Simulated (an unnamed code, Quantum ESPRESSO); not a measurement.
**LiMg (Pm-3m): faulty phonon inputs**

Wanted: the program's answer to mistakes in the inputs for LiMg (Pm-3m).

Main program and level: Quantum ESPRESSO 7.5; DFT PBEsol, scalar-relativistic, plane waves, PseudoDojo norm-conserving pseudopotentials.

### Step 1. Set-up

The structure is cubic, space group Pm-3m (No. 221). Conventional cell: a = 3.412 Å, b = 3.412 Å, c = 3.412 Å, α = 90.00°, β = 90.00°, γ = 90.00°. Li has 8 Mg at 2.95 Å nearest. Nearest to Mg lie 8 Li at 2.95 Å. Farther neighbours are not listed.

### Step 2. Ground state

Perturbation theory inherits every error of the wavefunctions, so the threshold is set near the limit of the arithmetic. Occupations are smeared.

scf.in

```
&CONTROL
  calculation = 'scf'
  prefix      = 'x'
  outdir      = './tmp'
  pseudo_dir  = './pseudo'
  tprnfor     = .true.
  tstress     = .true.
/
&SYSTEM
  ibrav       = 1
  celldm(1)   = 6.44748418
  nat         = 2
  ntyp        = 2
  ecutwfc     = 84.0
  occupations = 'smearing'
  smearing    = 'mv'
  degauss     = 0.02
/
&ELECTRONS
  conv_thr         = 1.0d-12
  mixing_beta      = 0.7
  electron_maxstep = 100
/
ATOMIC_SPECIES
 Li      6.9400  Li.upf
 Mg     24.3050  Mg.upf
ATOMIC_POSITIONS crystal
 Li     0.000000000   0.000000000   0.000000000
 Mg     0.500000000   0.500000000   0.500000000
K_POINTS automatic
 10 10 10 0 0 0
```

Command:

```
> OMP_NUM_THREADS=1 mpirun -n 4 pw.x -nk 4 -in scf.in > scf.out
```

Output:

```text
[banners, grids, parts of the stress and lines that vanish by symmetry left out]
Program PWSCF v.7.5
     bravais-lattice index     =            1
     lattice parameter (alat)  =       6.4475  a.u.
[...]
kinetic-energy cutoff     =      84.0000  Ry
     charge density cutoff     =     336.0000  Ry
     scf convergence threshold =      1.0E-12
[...]
Exchange-correlation= PBESOL
                           (   1   4  10   8   0   0   0)
[...]
48 Sym. Ops., with inversion, found
[...]
number of k points=    56  Marzari-Vanderbilt smearing, width (Ry)=  0.0200
[...]
End of self-consistent calculation
[...]
the Fermi energy is     3.7284 ev
!    total energy              =    -132.92909166 Ry
[...]
convergence has been achieved in   8 iterations
[...]
atom    1 type  1   force =     0.00000000    0.00000000    0.00000000
     atom    2 type  2   force =     0.00000000    0.00000000    0.00000000
     Total force =     0.000000     Total SCF correction =     0.000000
[...]
total   stress  (Ry/bohr**3)                   (kbar)     P=       -0.01
[...]
XML data file, charge density, pseudopotentials, collected wavefunctions

   JOB DONE.
```

The job ended after 5.8 s (4 MPI ranks of Arm Neoverse V2, shared host).

This step gave:

- volume per atom: 19.86 Å³
- pressure: -0.001 GPa
- gap on the k-mesh: 0 eV

The cell stands at -0.001 GPa, close enough for phonons.

### Step 3. Linear response at Γ

At q = 0 one unit cell holds all displacements; symmetry groups them into irreducible representations that are solved one by one. With smeared occupations no response to a homogeneous field can be asked.

ph.in

```
phonons
&INPUTPH
  prefix       = 'x'
  outdir       = './tmp'
  fildyn       = 'g.dyn'
  tr2_ph       = 1.0d-18
  alpha_mix(1) = 0.4
  nmix_ph      = 8
/
0.000000000 0.000000000 0.000000000
```

Command:

```
> OMP_NUM_THREADS=1 mpirun -n 4 ph.x -nk 4 -in ph.in > ph.out
```

Output:

```text
[banners, grids, parts of the stress and lines that vanish by symmetry left out]
[banner, memory and clock lines left out]
Program PHONON v.7.5

     ./tmp/x.save/

     IMPORTANT: XC functional enforced from input :
     Exchange-correlation= PBESOL
                           (   1   4  10   8   0   0   0)
     Any further DFT definition will be discarded
     Please, verify this is what you really want

     G-vector sticks info

     Reading collected, re-writing distributed wavefunctions in ./tmp/

     Number and degeneracy of irreps per q-point
       N         xq(1)         xq(2)         xq(3)   N irreps
       1   0.000000000   0.000000000   0.000000000       2
        3   3

     Calculation of q =    0.0000000   0.0000000   0.0000000

     phonons

     bravais-lattice index     =            1
     lattice parameter (alat)  =       6.4475  a.u.
     unit-cell volume          =     268.0223 (a.u.)^3
     number of atoms/cell      =            2
     number of atomic types    =            2
     kinetic-energy cut-off    =      84.0000  Ry
     charge density cut-off    =     336.0000  Ry
     convergence threshold     =      1.0E-18
     beta                      =       0.4000
     number of iterations used =            8
     Exchange-correlation= PBESOL
                           (   1   4  10   8   0   0   0)

     celldm(1)=    6.44748  celldm(2)=    0.00000  celldm(3)=    0.00000
     celldm(4)=    0.00000  celldm(5)=    0.00000  celldm(6)=    0.00000

     crystal axes: (cart. coord. in units of alat)
               a(1) = (  1.0000  0.0000  0.0000 )
               a(2) = (  0.0000  1.0000  0.0000 )
               a(3) = (  0.0000  0.0000  1.0000 )

     reciprocal axes: (cart. coord. in units 2 pi/alat)
               b(1) = (  1.0000  0.0000  0.0000 )
               b(2) = (  0.0000  1.0000  0.0000 )
               b(3) = (  0.0000  0.0000  1.0000 )

     Atoms inside the unit cell:

     Cartesian axes

     site n.  atom      mass           positions (alat units)
        1  Li      6.9400   tau(    1) = (    0.00000    0.00000    0.00000  )
        2  Mg     24.3050   tau(    2) = (    0.50000    0.50000    0.50000  )

     Computing dynamical matrix for
                    q = (   0.0000000   0.0000000   0.0000000 )

     49 Sym.Ops. (with q -> -q+G )

     G cutoff =  353.8019  (  27825 G-vectors)     FFT grid: ( 40, 40, 40)

     number of k points=    56  Marzari-Vanderbilt smearing, width (Ry)=  0.0200
                       cart. coord. in units 2pi/alat
        k(    1) = (   0.0000000   0.0000000   0.0000000), wk =   0.0020000
        k(    2) = (   0.0000000   0.0000000   0.1000000), wk =   0.0120000
        k(    3) = (   0.0000000   0.0000000   0.2000000), wk =   0.0120000
        [... further k-points left out ...]

     PseudoPot. # 1 for Li read from file:
     ./pseudo/Li.upf
     Pseudo is Norm-conserving, Zval =  3.0
     Using radial grid of 1944 points,  4 beta functions with:
                l(1) =   0
                l(2) =   0
                l(3) =   1
                l(4) =   1

     PseudoPot. # 2 for Mg read from file:
     ./pseudo/Mg.upf
     Pseudo is Norm-conserving, Zval = 10.0
     Using radial grid of 1510 points,  4 beta functions with:
                l(1) =   0
                l(2) =   0
                l(3) =   1
                l(4) =   1

     Mode symmetry, O_h (m-3m)  point group:

     Atomic displacements:
     There are    2 irreducible representations

     Representation     1      3 modes -  To be done

     Representation     2      3 modes -  To be done

     Alpha used in Ewald sum =   2.8000

     Representation #   1 modes #   1   2   3

     Self-consistent Calculation
      thresh= 1.000E-02 alpha_mix =  0.400 |ddv_scf|^2 =  2.339E-06
      thresh= 1.529E-04 alpha_mix =  0.400 |ddv_scf|^2 =  3.549E-07
      thresh= 5.957E-05 alpha_mix =  0.400 |ddv_scf|^2 =  7.579E-09
      thresh= 8.706E-06 alpha_mix =  0.400 |ddv_scf|^2 =  7.273E-11
      thresh= 8.528E-07 alpha_mix =  0.400 |ddv_scf|^2 =  1.351E-11
      thresh= 3.675E-07 alpha_mix =  0.400 |ddv_scf|^2 =  4.744E-14
      thresh= 2.178E-08 alpha_mix =  0.400 |ddv_scf|^2 =  2.095E-16
      thresh= 1.447E-09 alpha_mix =  0.400 |ddv_scf|^2 =  1.373E-17
      thresh= 3.705E-10 alpha_mix =  0.400 |ddv_scf|^2 =  7.748E-20

     End of self-consistent calculation

     Convergence has been achieved

     Representation #   2 modes #   4   5   6

     Self-consistent Calculation
      thresh= 1.000E-02 alpha_mix =  0.400 |ddv_scf|^2 =  9.818E-08
      thresh= 3.133E-05 alpha_mix =  0.400 |ddv_scf|^2 =  2.223E-08
      thresh= 1.491E-05 alpha_mix =  0.400 |ddv_scf|^2 =  7.078E-10
      thresh= 2.660E-06 alpha_mix =  0.400 |ddv_scf|^2 =  8.068E-12
      thresh= 2.840E-07 alpha_mix =  0.400 |ddv_scf|^2 =  6.467E-13
      thresh= 8.042E-08 alpha_mix =  0.400 |ddv_scf|^2 =  1.779E-14
      thresh= 1.334E-08 alpha_mix =  0.400 |ddv_scf|^2 =  3.065E-17
      thresh= 5.536E-10 alpha_mix =  0.400 |ddv_scf|^2 =  8.919E-18
      thresh= 2.986E-10 alpha_mix =  0.400 |ddv_scf|^2 =  2.447E-20

     End of self-consistent calculation

     Convergence has been achieved

     Number of q in the star =    1
     List of q in the star:
          1   0.000000000   0.000000000   0.000000000

     Diagonalizing the dynamical matrix

     q = (    0.000000000   0.000000000   0.000000000 )

 **************************************************************************
     freq (    1) =       0.825617 [THz] =      27.539602 [cm-1]
     freq (    2) =       0.825617 [THz] =      27.539602 [cm-1]
     freq (    3) =       0.825617 [THz] =      27.539602 [cm-1]
     freq (    4) =       9.632645 [THz] =     321.310461 [cm-1]
     freq (    5) =       9.632645 [THz] =     321.310461 [cm-1]
     freq (    6) =       9.632645 [THz] =     321.310461 [cm-1]
 **************************************************************************

     Mode symmetry, O_h (m-3m)  point group:

     freq (   1-   3) =         27.5  [cm-1]   --> T_1u G_15  G_4- I
     freq (   4-   6) =        321.3  [cm-1]   --> T_1u G_15  G_4- I
```

The job ended after 67 s (4 MPI ranks; 4.5 min of CPU time).

This step gave:

| Item | Value |
| --- | --- |
| largest acoustic frequency at the zone centre before the sum rule | 27.54 cm⁻¹ |
| highest optical zone-centre mode (no LO-TO term) | 321.3 cm⁻¹ |
| lowest optical zone-centre mode | 321.3 cm⁻¹ |

Optical modes; normalised displacements of the dynamical-matrix file. Modes at Γ, with each element's share of the kinetic energy:

```csv
mode,frequency (cm⁻¹),symmetry,Li %,Mg %
1,321.3,T1u,76,24
2,321.3,T1u,76,24
3,321.3,T1u,76,24
```

Displacements in mode 1 (321.3 cm⁻¹), the largest set to 1:
```
Li1  0.00  0.00 -1.00
Mg2  0.00  0.00  0.30
```

The acoustic modes at Γ come out as far as 27.5 cm⁻¹ from zero, where they should vanish, a sizeable error of basis and grid or of the response kernel of this functional.

### Step 4. Zone-centre response: too few response iterations

It starts from a fresh copy of the ground state of step 2.

ph.in

```
phonons
&INPUTPH
  prefix       = 'x'
  outdir       = './tmp'
  fildyn       = 'b.dyn'
  tr2_ph       = 1.0d-18
  alpha_mix(1) = 0.4
  nmix_ph      = 8
  niter_ph     = 3
/
0.000000000 0.000000000 0.000000000
```

Output:

```text
[banners, grids, parts of the stress and lines that vanish by symmetry left out]
[banner, memory and clock lines left out]
Program PHONON v.7.5

[...]
Exchange-correlation= PBESOL
                           (   1   4  10   8   0   0   0)
[...]
kinetic-energy cut-off    =      84.0000  Ry
     charge density cut-off    =     336.0000  Ry
     convergence threshold     =      1.0E-18
[...]
Exchange-correlation= PBESOL
                           (   1   4  10   8   0   0   0)
[...]
q = (   0.0000000   0.0000000   0.0000000 )
     49 Sym.Ops. (with q -> -q+G )
     G cutoff =  353.8019  (  27825 G-vectors)     FFT grid: ( 40, 40, 40)
     number of k points=    56  Marzari-Vanderbilt smearing, width (Ry)=  0.0200
[...]
Mode symmetry, O_h (m-3m)  point group:
[...]
Representation #   1 modes #   1   2   3
[...]
End of self-consistent calculation

     No convergence has been achieved
```

Elapsed: 11 s, on 4 MPI ranks.

The run stopped without converging: “No convergence has been achieved”.

The fault: too few response iterations.

The loop was cut before tr2_ph was met; niter_ph has to be raised, or the run recovered.

### Step 5. Results

| Property | Result |
| --- | --- |
| Too few response iterations (ph.x) | not converged: No convergence has been achieved |

**Reading.** With too few response iterations the run ends without a converged result.

[Host names and launcher messages were left out of these logs when they were recorded.]

[Logs are printed without paths, hosts, clocks, repeated set-up lines and the standing remarks that a program may print on its own settings, such as how far it seeks lower states.]

[Hosts, paths, dates, database ids (printed as entryN), source tags and the programs' standing remarks are cut or masked in the printed files.]
